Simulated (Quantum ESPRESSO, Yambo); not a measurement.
An input for Quantum ESPRESSO 7.5 (ZrO2 (Fm-3m)):

```
&control
  calculation = 'scf'
  prefix = 'x'
  outdir = 'o'
  pseudo_dir = 'pseudo'
/
&system
  ibrav = 0
  nat = 3
  ntyp = 2
  ecutwfc = 72.0
  nbnd = 34
  force_symmorphic = .true.
  noncolin = .true.
  lspinorb = .true.
/
&electrons
  conv_thr = 1e-10
  electron_maxstep = 80
  mixing_beta = 0.5
/
ATOMIC_SPECIES
  Zr 91.224 Zr.upf
  O 15.999 O.upf
CELL_PARAMETERS angstrom
  0.0000000000 2.5350000000 2.5350000000
  2.5350000000 0.0000000000 2.5350000000
  2.5350000000 2.5350000000 0.0000000000
ATOMIC_POSITIONS crystal
  Zr 0.0000000000 0.0000000000 0.0000000000
  O 0.2500000000 0.2500000000 0.2500000000
  O 0.7500000000 0.7500000000 0.7500000000
K_POINTS automatic
  8 8 8 0 0 0
```

The database entry behind the starting cell differs from later determinations by our own check (about 0.5 % short), so it need not match the best structure at ambient conditions.

```sh
OMP_NUM_THREADS=1 mpirun -n 4 pw.x -nk 4 -in pw.in > pw.out
```

Estimate wall time and host memory on 4 MPI ranks of Arm Neoverse V1, shared host.

It took 37 s; on shared hardware allow 18 s to 73 s. Peak host memory was 0.39 GiB.

[Paths, hosts, dates, memory and timing lines, banners, echoed tables and standing remarks are left out of the program output.]

[Logs are printed without paths, hosts, clocks, repeated set-up lines and the standing remarks that a program may print on its own settings, such as how far it seeks lower states.]

[Runs of the session that timed out or met a known fault of the program may be left out.]

[Hosts, paths, dates, database ids (printed as entryN), source tags and the programs' standing remarks are cut or masked in the printed files.]
